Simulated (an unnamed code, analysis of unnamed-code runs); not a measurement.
# ScOF (P2_1/c): the host for defect calculations

Aim: the runs on the perfect crystal ScOF (P2_1/c) that a defect calculation needs first.

Main program and level: unnamed code; plane-wave PAW DFT, PBEsol; single point of the host's primitive cell on a dense mesh, in the first sound run; inputs show where later runs differ.

**1. The starting structure**

It takes space group P2_1/c (No. 14, monoclinic). The conventional cell has a = 5.154 Å, b = 5.124 Å, c = 5.213 Å, α = 90.00°, β = 99.99°, γ = 90.00°. Sc has 4 O at 2.06 to 2.12 Å and 3 F at 2.12 to 2.26 Å nearest. Nearest to O lie 4 Sc at 2.06 to 2.12 Å. Nearest to F lie 3 Sc at 2.12 to 2.26 Å. Farther neighbours and most contacts between anions are not listed.

**2. Primitive cell on a dense mesh**

A dense mesh gives the host's converged energy, against which the supercell's sampling is tested.

dense/input.yaml reads:

```yaml
crystal:
  lattice:
    - [5.1537628936, 0.0, -0.005580872]
    - [0.0, 5.1244897808, 0.0]
    - [-0.899249505, 0.0, 5.1352937698]
  atoms:
    - { symbol: Sc, position: [0.69172872, 0.472020584, 0.288034661] }
    - { symbol: Sc, position: [0.30827128, 0.972020584, 0.211965339] }
    - { symbol: Sc, position: [0.30827128, 0.527979416, 0.711965339] }
    - { symbol: Sc, position: [0.69172872, 0.027979416, 0.788034661] }
    - { symbol: O, position: [0.5437008799, 0.7462066387, 0.0119435432] }
    - { symbol: O, position: [0.4562991201, 0.2462066387, 0.4880564568] }
    - { symbol: O, position: [0.4562991201, 0.2537933613, 0.9880564568] }
    - { symbol: O, position: [0.5437008799, 0.7537933613, 0.5119435432] }
    - { symbol: F, position: [0.9427333576, 0.3272621715, 0.659059923] }
    - { symbol: F, position: [0.0572666424, 0.8272621715, 0.840940077] }
    - { symbol: F, position: [0.0572666424, 0.6727378285, 0.340940077] }
    - { symbol: F, position: [0.9427333576, 0.1727378285, 0.159059923] }
basis:
  ecutwfc: 420
  xc_grid: 2
hamiltonian:
  xc: pbesol
kpoints:
  mp_grid: { grid: [6, 6, 6] }
scf:
  occupations: { method: fermi_dirac, width: 0.01 }
  max_iter: 80
```

Launch:

```bash
$ dft run input.yaml --threads 4 --pin off --max-ram 7536MiB --backend cpu --events-out ev --progress --plain --runs-dir out
```

Numbers of over 12 decimals in the logs are rounded to 6 here.

Log:

```text
Engine: dft, x86_64-unknown-linux-gnu
Pseudopotentials: kind: paw
Pseudopotential: Sc, paw, valence charge 11, recommended cutoff 420 eV (normal), Sc.paw
Pseudopotential: O, paw, valence charge 6, recommended cutoff 420 eV (normal), O.paw
Pseudopotential: F, paw, valence charge 7, recommended cutoff 420 eV (normal), F.paw
Functional definition: PBEsol
  exchange = pbesol_x
  correlation = pbesol_c
Crystal: 12 atoms, lattice volume = 135.599 Å³
Basis set: ecut = 420 eV, 2651 PW (Γ), exchange–correlation on 72×72×72 points (8 copies of the dense FFT grid, shifted against one another)
Bands: 60, of which v1, the nominal top of the filled ones, is band 48 counted from 1 (47 counted from 0)
Symmetry: 4 space group operations
Space group: P21/c (ITA 14), of the structure as read, at distance tolerance 5.1e-5 Å
k-points: 80 of 216
Non-local potential: Sc, projectors of the file, l = 0: 3, l = 1: 2, l = 2: 3, l = 3: 1
Non-local potential: O, projectors of the file, l = 0: 2, l = 1: 2, l = 2: 1
Non-local potential: F, projectors of the file, l = 0: 2, l = 1: 2, l = 2: 1
PAW form: soft (Blöchl's): semilocal exchange-correlation on the pseudo side does not see the compensation charge
PAW frozen core: Sc, regenerated for the run's functional, and the local potential with it (the file was generated under x = pbe(κ = 0.804, μ = 0.219515), c = pbe(β = 0.066725))
PAW frozen core: O, regenerated for the run's functional, and the local potential with it (the file was generated under x = pbe(κ = 0.804, μ = 0.219515), c = pbe(β = 0.066725))
PAW frozen core: F, regenerated for the run's functional, and the local potential with it (the file was generated under x = pbe(κ = 0.804, μ = 0.219515), c = pbe(β = 0.066725))
PAW one-centre angular grid: Sc, 590 points (default); XC on 64 Gauss nodes
PAW one-centre angular grid: O, 110 points (default); XC on 64 Gauss nodes
PAW one-centre angular grid: F, 110 points (default); XC on 64 Gauss nodes
Initial density: superposition of atomic densities (neutral atoms: chi_scale 0, normalization atom), corrected by the library's trained network
Initial wavefunctions: pseudopotential atomic-orbital guess
Functional: x = pbesol(κ = 0.804, μ = 0.123457), c = pbesol(β = 0.046)
SCF iter   1: F=—  HF=-13915.134202 eV  |F-HF|=—  |Δ(HF+E_count)|=         —  Δρ=1.70e-2  dr2=2.96e-1  ethr=1.77e-3  ⟨swp⟩=5.1  Hψ=17516  notcnv=0  defer=48
preconditioner: auto → Resta (q_TF=auto, 2.576 Å⁻¹)  ε∞=3.9  [insulator: Δε(μ)=4.356 eV  Ē_g=17.495 eV  σ=0.010 eV  W_gap=1.00  n_scr=36 (ndim 8)  ℏωp=29.9 eV  f_vac=0.063  D(μ)=0.00/eV (n_scr^D=0)  ε∞_Penn≈3.9]
SCF iter   2: F=—  HF=-13915.064862 eV  |F-HF|=—  |Δ(HF+E_count)|=   6.93e-2  Δρ=4.96e-3  dr2=2.24e-2  ethr=3.08e-4  ⟨swp⟩=2.1  Hψ=8236  notcnv=0  defer=490
SCF iter   3: F=—  HF=-13915.060344 eV  |F-HF|=—  |Δ(HF+E_count)|=   4.52e-3  Δρ=1.62e-3  dr2=2.86e-3  ethr=2.33e-5  ⟨swp⟩=2.7  Hψ=7137  notcnv=0  defer=250
automatic band count: iteration 3 solves 57 bands in place of 60: the levels show a gap, and the empty bands left out lie too high to hold charge; the band table lists the bands solved (type scf.n_extra_bands for more)
SCF iter   4: F=—  HF=-13915.060363 eV  |F-HF|=—  |Δ(HF+E_count)|=   1.90e-5  Δρ=7.20e-4  dr2=4.73e-4  ethr=2.98e-6  ⟨swp⟩=2.2  Hψ=8314  notcnv=0  defer=250
SCF iter   5: F=—  HF=-13915.060357 eV  |F-HF|=—  |Δ(HF+E_count)|=   6.51e-6  Δρ=1.99e-4  dr2=6.22e-5  ethr=4.93e-7  ⟨swp⟩=2.0  Hψ=6739  notcnv=0  defer=250
SCF iter   6: F=—  HF=-13915.060289 eV  |F-HF|=—  |Δ(HF+E_count)|=   6.75e-5  Δρ=4.09e-5  dr2=3.15e-6  ethr=6.48e-8  ⟨swp⟩=2.0  Hψ=6243  notcnv=0  defer=250
SCF iter   7: F=—  HF=-13915.060292 eV  |F-HF|=—  |Δ(HF+E_count)|=   2.85e-6  Δρ=1.06e-5  dr2=1.66e-7  ethr=3.28e-9  ⟨swp⟩=2.0  Hψ=7490  notcnv=0  defer=250
SCF iter   8: F=-13915.060292 eV  HF=-13915.060292 eV  |F-HF|=1.81e-8  |Δ(HF+E_count)|=   1.04e-7  Δρ=3.27e-6  dr2=1.74e-8  ethr=1.41e-10  ⟨swp⟩=2.0  Hψ=8720  notcnv=0
SCF 1 converged in 8 iterations: F = -13915.060292 eV  dr2 = 1.74e-8
  greatest PAW one-centre occupation: 0.998 electrons in one spin orbital (limit 2), on the Sc atom at site 3 (counted from 0), in its partial waves of l = 0
SCF converged after 8 iterations
Free energy (F): -13915.060292 eV
Harris-Foulkes:  -13915.060292 eV  (|F-HF|=1.81e-8)
Internal energy: -13915.060292 eV  (E = F + TS)
E sigma→0 (E₀):  -13915.060292 eV
Fermi energy:    9.713403 eV
--- Per-component energies (eV) ---
  E_band       = -705.688107
  E_kinetic    = 2583.804818
  E_local      = -6529.967391  (includes V_loc(G=0)·N_el)
  E_nonlocal   = 804.998512
  E_hartree    = 2301.968505
  E_xc         = -1029.556264
  E_vxc        = -1307.573914  (∫ρ·V_xc dr)
  E_paw        = -5106.822314  (= ΣΔE_a)
  E_vpaw       = -860.906975  (= ΣTr[D̂ρ^β])
  E_aug_tail   = 0.018126  (compensation charges beyond the density's cutoff)
  E_ewald      = -6940.331307
  E_core_change = 0.827022  (= ΣΔE_core)
  E_smearing   = -0.000000  (= −TS)
  E_closure    = -0.000000  (closes the sum)
  Σ components = -13915.060292   (vs F -13915.060292, Δ=0.00e0)
```

The job ended after 3.9 s (4 threads of Intel Xeon 6975P-C (Granite Rapids), shared host; peak memory 0.97 GiB).

**3. Self-consistent run**

This step: plane-wave PAW DFT, PBEsol; single point of the defect-free supercell, a test of its k-points (unnamed code).

System of this step: ScOF (P2_1/c). The structure is monoclinic, space group P2_1/c (No. 14). Conventional cell: a = 5.154 Å, b = 5.124 Å, c = 5.213 Å, α = 90.00°, β = 99.99°, γ = 90.00°. Nearest to Sc lie 4 O at 2.06 to 2.12 Å and 3 F at 2.12 to 2.26 Å. Nearest to O lie 4 Sc at 2.06 to 2.12 Å. F has 3 Sc at 2.12 to 2.26 Å nearest. Farther neighbours and most contacts between anions are not listed.

pristine.sampling/input.yaml reads:

```yaml
crystal:
  lattice:
    - [-0.899249505, 5.1244897808, 5.1352937698]
    - [4.2545133886, 0.0, 5.1297128978]
    - [5.1537628936, 5.1244897808, -0.005580872]
  atoms:
    - { symbol: Sc, position: [0.0341632625, 0.2538713985, 0.4378573216] }
    - { symbol: Sc, position: [0.5341632625, 0.7538713985, 0.9378573216] }
    - { symbol: Sc, position: [0.4378573216, 0.7741080175, 0.5341632625] }
    - { symbol: Sc, position: [0.9378573216, 0.2741080175, 0.0341632625] }
    - { symbol: Sc, position: [0.4658367375, 0.2461286015, 0.0621426784] }
    - { symbol: Sc, position: [0.9658367375, 0.7461286015, 0.5621426784] }
    - { symbol: Sc, position: [0.0621426784, 0.7258919825, 0.9658367375] }
    - { symbol: Sc, position: [0.5621426784, 0.2258919825, 0.4658367375] }
    - { symbol: O, position: [0.107224651, 0.9047188922, 0.6389819877] }
    - { symbol: O, position: [0.607224651, 0.4047188922, 0.1389819877] }
    - { symbol: O, position: [0.1389819877, 0.3490744691, 0.107224651] }
    - { symbol: O, position: [0.6389819877, 0.8490744691, 0.607224651] }
    - { symbol: O, position: [0.392775349, 0.5952811078, 0.8610180123] }
    - { symbol: O, position: [0.892775349, 0.0952811078, 0.3610180123] }
    - { symbol: O, position: [0.3610180123, 0.1509255309, 0.392775349] }
    - { symbol: O, position: [0.8610180123, 0.6509255309, 0.892775349] }
    - { symbol: F, position: [0.0217943684, 0.6372655545, 0.3054678031] }
    - { symbol: F, position: [0.5217943684, 0.1372655545, 0.8054678031] }
    - { symbol: F, position: [0.3054678031, 0.5354722739, 0.5217943684] }
    - { symbol: F, position: [0.8054678031, 0.0354722739, 0.0217943684] }
    - { symbol: F, position: [0.4782056316, 0.8627344455, 0.1945321969] }
    - { symbol: F, position: [0.9782056316, 0.3627344455, 0.6945321969] }
    - { symbol: F, position: [0.1945321969, 0.9645277261, 0.9782056316] }
    - { symbol: F, position: [0.6945321969, 0.4645277261, 0.4782056316] }
basis:
  ecutwfc: 420
  xc_grid: 2
hamiltonian:
  xc: pbesol
kpoints:
  mp_grid: { grid: [1, 1, 1] }
scf:
  occupations: { method: fermi_dirac, width: 0.01 }
  max_iter: 80
```

Log:

```text
[...]
Crystal: 24 atoms, lattice volume = 271.199 Å³
Basis set: ecut = 420 eV, 5315 PW (Γ), exchange–correlation on 100×90×100 points (8 copies of the dense FFT grid, shifted against one another)
Bands: 120, of which v1, the nominal top of the filled ones, is band 96 counted from 1 (95 counted from 0)
Symmetry: 8 space group operations
[...]
k-points: 1
[...]
SCF iter   1: F=—  HF=-27829.783114 eV  |F-HF|=—  |Δ(HF+E_count)|=         —  Δρ=1.59e-2  dr2=4.82e-1  ethr=1.77e-3  ⟨swp⟩=5.0  Hψ=439  notcnv=0  defer=5
[...]
SCF iter   7: F=-27829.659883 eV  HF=-27829.659882 eV  |F-HF|=6.90e-8  |Δ(HF+E_count)|=   2.67e-6  Δρ=9.17e-6  dr2=2.28e-7  ethr=1.41e-10  ⟨swp⟩=2.0  Hψ=306  notcnv=0
SCF 1 converged in 7 iterations: F = -27829.659883 eV  dr2 = 2.28e-7
[...]
SCF converged after 7 iterations
Free energy (F): -27829.659883 eV
[...]
Internal energy: -27829.659883 eV  (E = F + TS)
E sigma→0 (E₀):  -27829.659883 eV
Fermi energy:    9.701678 eV
[...]
```

Run time: 0.51 s. Hardware: 4 threads; peak memory 0.59 GiB.

Numbers from this step:

* energy over dense mesh: 0.01920 eV/atom

**4. Defect free supercell relaxed from its symmetric sites**

This cell, the one that will hold the defects, is built from the relaxed host. Its coarser k-points can move the atoms a little, so it is relaxed from the symmetric sites, as the reference for the test of stability.

This step: plane-wave PAW DFT, PBEsol; relaxation of the defect-free supercell from its symmetric sites (unnamed code).

pristine.symmetric/input.yaml, as its differences from pristine.sampling/input.yaml of step 3:

```diff
@@ -40 +40,12 @@
   max_iter: 80
+output:
+  forces: true
+relax:
+  f_tol: 0.01
+  max_steps: 60
+  escape_saddle: false
+checkpoint:
+  write: "../pristine.symmetric.run"
+  compress: false
+  write_wavefunctions: false
+  write_every: 100000
```

Log:

```text
[... repeated set-up lines and file paths are left out, and long positions are rounded to six places ...]
[...]
Crystal: 24 atoms, lattice volume = 271.199 Å³
Basis set: ecut = 420 eV, 5315 PW (Γ), exchange–correlation on 100×90×100 points (8 copies of the dense FFT grid, shifted against one another)
Bands: 120, of which v1, the nominal top of the filled ones, is band 96 counted from 1 (95 counted from 0)
Symmetry: 8 space group operations
[...]
k-points: 1
[...]
SCF iter   1: F=—  HF=-27829.783114 eV  |F-HF|=—  |Δ(HF+E_count)|=         —  Δρ=1.59e-2  dr2=4.82e-1  ethr=1.77e-3  ⟨swp⟩=5.0  Hψ=439  notcnv=0  defer=5
[...]
SCF iter   7: F=-27829.659883 eV  HF=-27829.659882 eV  |F-HF|=7.80e-8  |Δ(HF+E_count)|=   2.67e-6  Δρ=8.70e-6  dr2=2.20e-7  ethr=1.30e-9  ⟨swp⟩=4.0  Hψ=353  notcnv=0
SCF 1 converged in 7 iterations: F = -27829.659883 eV  dr2 = 2.20e-7
[...]
relax step   1: F+E_penalty+E_count = -27829.65988254 eV  Δ(F+E_penalty+E_count) = +0.000e0 eV  max|allowed force component| = 1.806e-1 eV/Å  Δτ_max = 0.0000 Å  (7 SCF iters, dr2 threshold 2.50e-6 eV, accepted)
[... the SCF cycles and remarks between the steps are left out from here to the last step ...]
relax step   2: F+E_penalty+E_count = -27829.69031718 eV  Δ(F+E_penalty+E_count) = -3.043e-2 eV  max|allowed force component| = 9.395e-2 eV/Å  Δτ_max = 0.0305 Å  (6 SCF iters, dr2 threshold 2.04e-6 eV, accepted)
relax step   3: F+E_penalty+E_count = -27829.71983321 eV  Δ(F+E_penalty+E_count) = -2.952e-2 eV  max|allowed force component| = 9.681e-2 eV/Å  Δτ_max = 0.1189 Å  (7 SCF iters, dr2 threshold 5.52e-7 eV, accepted)
relax step   4: F+E_penalty+E_count = -27829.72588904 eV  Δ(F+E_penalty+E_count) = -6.056e-3 eV  max|allowed force component| = 2.661e-2 eV/Å  Δτ_max = 0.0270 Å  (5 SCF iters, dr2 threshold 2.53e-6 eV, accepted)
SCF iter   1: F=—  HF=-27829.727430 eV  |F-HF|=—  |Δ(HF+E_count)|=         —  Δρ=9.20e-4  dr2=1.01e-3  ethr=6.83e-6  ⟨swp⟩=3.0  Hψ=221  notcnv=0  defer=17
[...]
SCF iter   6: F=-27829.727057 eV  HF=-27829.727057 eV  |F-HF|=1.03e-8  |Δ(HF+E_count)|=   4.92e-8  Δρ=2.43e-6  dr2=1.41e-8  ethr=5.21e-11  ⟨swp⟩=4.0  Hψ=314  notcnv=0
SCF 5 converged in 6 iterations: F = -27829.727057 eV  dr2 = 1.41e-8
relax step   5: F+E_penalty+E_count = -27829.72705731 eV  Δ(F+E_penalty+E_count) = -1.168e-3 eV  max|allowed force component| = 7.185e-3 eV/Å  Δτ_max = 0.0057 Å  (6 SCF iters, accepted)
SCF converged after 6 iterations
Free energy (F): -27829.727057 eV
[...]
Internal energy: -27829.727057 eV  (E = F + TS)
E sigma→0 (E₀):  -27829.727057 eV
Fermi energy:    9.667485 eV
[...]
--- Forces (eV/Å), atoms counted from 1 ---
  atom   1  Sc     0.00372562     0.00108914    -0.00718511
  atom   2  Sc     0.00372562     0.00108914    -0.00718511
  atom   3  Sc    -0.00372562     0.00108914     0.00718511
  atom   4  Sc    -0.00372562     0.00108914     0.00718511
  atom   5  Sc    -0.00372562    -0.00108914     0.00718511
  atom   6  Sc    -0.00372562    -0.00108914     0.00718511
  atom   7  Sc     0.00372562    -0.00108914    -0.00718511
  atom   8  Sc     0.00372562    -0.00108914    -0.00718511
  atom   9  O      0.00515861    -0.00169990     0.00086063
  atom  10  O      0.00515861    -0.00169990     0.00086063
  atom  11  O     -0.00515861    -0.00169990    -0.00086063
  atom  12  O     -0.00515861    -0.00169990    -0.00086063
  atom  13  O     -0.00515861     0.00169990    -0.00086063
  atom  14  O     -0.00515861     0.00169990    -0.00086063
  atom  15  O      0.00515861     0.00169990     0.00086063
  atom  16  O      0.00515861     0.00169990     0.00086063
  atom  17  F     -0.00117211    -0.00101814     0.00076287
  atom  18  F     -0.00117211    -0.00101814     0.00076287
  atom  19  F      0.00117211    -0.00101814    -0.00076287
  atom  20  F      0.00117211    -0.00101814    -0.00076287
  atom  21  F      0.00117211     0.00101814    -0.00076287
  atom  22  F      0.00117211     0.00101814    -0.00076287
  atom  23  F     -0.00117211     0.00101814     0.00076287
  atom  24  F     -0.00117211     0.00101814     0.00076287
  max |Σ_I F_I| component: 1.95e-18 eV/Å
--- Relaxed structure (5 steps of the walk, 5 accepted, 0 SCFs on fresh bases) ---
  F+E_penalty+E_count = -27829.72705731 eV   max|allowed force component| = 7.185e-3 eV/Å
  atoms:
    - { symbol: Sc, position: [0.034358, 0.253228, 0.437072] }
    - { symbol: Sc, position: [0.534358, 0.753228, 0.937072] }
    - { symbol: Sc, position: [0.437072, 0.775342, 0.534358] }
    - { symbol: Sc, position: [0.937072, 0.275342, 0.034358] }
    - { symbol: Sc, position: [0.465642, 0.246772, 0.062928] }
    - { symbol: Sc, position: [0.965642, 0.746772, 0.562928] }
    - { symbol: Sc, position: [0.062928, 0.724658, 0.965642] }
    - { symbol: Sc, position: [0.562928, 0.224658, 0.465642] }
    - { symbol: O, position: [0.107435, 0.904940, 0.638599] }
    - { symbol: O, position: [0.607435, 0.404940, 0.138599] }
    - { symbol: O, position: [0.138599, 0.349025, 0.107435] }
    - { symbol: O, position: [0.638599, 0.849025, 0.607435] }
    - { symbol: O, position: [0.392565, 0.595060, 0.861401] }
    - { symbol: O, position: [0.892565, 0.095060, 0.361401] }
    - { symbol: O, position: [0.361401, 0.150975, 0.392565] }
    - { symbol: O, position: [0.861401, 0.650975, 0.892565] }
    - { symbol: F, position: [0.041138, 0.635983, 0.301742] }
    - { symbol: F, position: [0.541138, 0.135983, 0.801742] }
    - { symbol: F, position: [0.301742, 0.521137, 0.541138] }
    - { symbol: F, position: [0.801742, 0.021137, 0.041138] }
    - { symbol: F, position: [0.458862, 0.864017, 0.198258] }
    - { symbol: F, position: [0.958862, 0.364017, 0.698258] }
    - { symbol: F, position: [0.198258, 0.978863, 0.958862] }
    - { symbol: F, position: [0.698258, 0.478863, 0.458862] }
```

The job ended after 2.2 s (4 threads; peak memory 0.62 GiB; 6.9 s of CPU time).

Relaxation path:

```
step  energy less that of the first step (eV)  largest force component (eV/Å)
   1                                   0.0000                          0.1806
   2                                  -0.0304                          0.0939
   3                                  -0.0599                          0.0968
   4                                  -0.0660                          0.0266
   5                                  -0.0672                          0.0072
```

Forces are held to the 8 operations that the run works with; a distortion that breaks them can't arise in this run.

The atoms that moved most (Å):

```
atom      dx      dy      dz  length
 F17  -0.042   0.080   0.093   0.130
 F21   0.042  -0.080  -0.093   0.130
 F22   0.042  -0.080  -0.093   0.130
 F18  -0.042   0.080   0.093   0.130
 F19   0.042   0.080  -0.093   0.130
 F23  -0.042  -0.080   0.093   0.130
 F24  -0.042  -0.080   0.093   0.130
 F20   0.042   0.080  -0.093   0.130
```

Final coordinates:

```xyz
24
Lattice="-0.8992 5.1245 5.1353 4.2545 0.0000 5.1297 5.1538 5.1245 -0.0056" Properties=species:S:1:pos:R:3 pbc="T T T"
Sc    3.2990    2.4158    1.4730
Sc    7.5535    7.5403    6.6027
Sc    5.6596    4.9781    6.2188
Sc    0.5059    4.9781    6.2244
Sc    0.9555    2.7087    3.6567
Sc    5.2100    7.8331    8.7864
Sc    8.0032    5.2709    4.0351
Sc    2.8494    5.2709    4.0406
O     7.0447    3.8230    5.1902
O     1.8909    3.8230    5.1958
O     1.9140    1.2608    2.5015
O     6.1685    6.3853    7.6313
O     6.6181    6.4259    5.0636
O     1.4644    6.4259    5.0692
O     2.3405    3.8637    2.6282
O     6.5950    8.9882    7.7579
F     4.2239    1.7571    3.4720
F     4.2239    6.8816    3.4720
F     4.7347    4.3193    4.2198
F    -0.4190    4.3193    4.2254
F     4.2851    3.3674    6.7874
F     4.2851    8.4919    6.7874
F     8.9280    5.9297    6.0340
F     3.7743    5.9297    6.0396
```

The relaxation ends 2.8 meV an atom lower, with a largest force component of 0.0072 eV/Å.

(Continued in part 2 of 2.)

[Logs are printed without paths, hosts, clocks, repeated set-up lines and the standing remarks that a program may print on its own settings, such as how far it seeks lower states.]

[Hosts, paths, dates, database ids (printed as entryN), source tags and the programs' standing remarks are cut or masked in the printed files.]

[Runs of the host that timed out are not shown.]

[For some hosts the program warned that the k-mesh of the response run may be too coarse for force constants and the static dielectric constant; such warnings are not always shown.]
